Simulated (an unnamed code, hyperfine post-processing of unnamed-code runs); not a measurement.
# From spin density to shift: 31P in NaFeP2O7

A spin-polarised calculation (DFT, PBEsol+U, plane-wave PAW, default files (PAW set soft_2), collinear spin, scalar-relativistic; the unnamed code) with all Fe moments parallel (S = 2.5 each) puts a spin density ρ↑ − ρ↓ of 0.5358 e/Å³, counted along the moments, at one P nucleus (3 Fe through links of 131° (1), 142° (1) and 157° (1)). Take g = 2, spin-only moments and Θ = 0 K (a pure Curie law); γ/2π of 31P is 17.2515 MHz/T.

**Task.** Find the contact field, the hyperfine constant and the contact shift at 298 K and 360 K, supposing that the crystal is a paramagnet with these local moments at both.

1. A spin density ρ_s carries a moment density μB ρ_s, and the contact field is B_c = (2μ₀/3) μB ρ_s. For 1 e/Å³ that is 7.769 T, so B_c = 4.163 T.

2. With H = A S·I summed over the ions, A = γB_c/(2πS) = 17.2515 × 4.163 / 2.5 = 28.7 MHz.

3. In a field B0 the paramagnet reaches only a fraction of saturation, M/M_sat = g μB (S + 1) B0 / [3 k_B (T − Θ)]. At 298 K this is 5.2595e-03 per tesla, or 6.15 % at 11.7 T.

4. The shift is that fraction of B_c over B0, so B0 drops out: δ = 4.163 × 5.2595e-03 × 10⁶ = 21900 ppm at 298 K.

5. At 360 K it scales by (298 − Θ)/(360 − Θ) = 0.828, to 18100 ppm.

6. The sign says that the spin at the nucleus is parallel to the Fe moments, as where half-filled orbitals delocalise onto the site. Over this level and the 2 others of the session's ladder with the same moment and an open gap (any hybrids aside), the field runs from 4.16 to 4.84 T. Spin flips in this cell gave a rough Θ of -98 K, not relied on, which would scale the first shift by 0.75. Orbital and pseudocontact parts are not included.

Cost of the run (unnamed code, SCF and fields at the nuclei, PBEsol+U, spin-polarised, NaFeP2O7, 22 atoms, k-mesh 5×3×4, cutoff 420 eV): 97 s of wall time on 4 threads of Arm Neoverse V1, shared host.

[Hosts, paths, dates, database ids (printed as entryN), source tags and the programs' standing remarks are cut or masked in the printed files.]
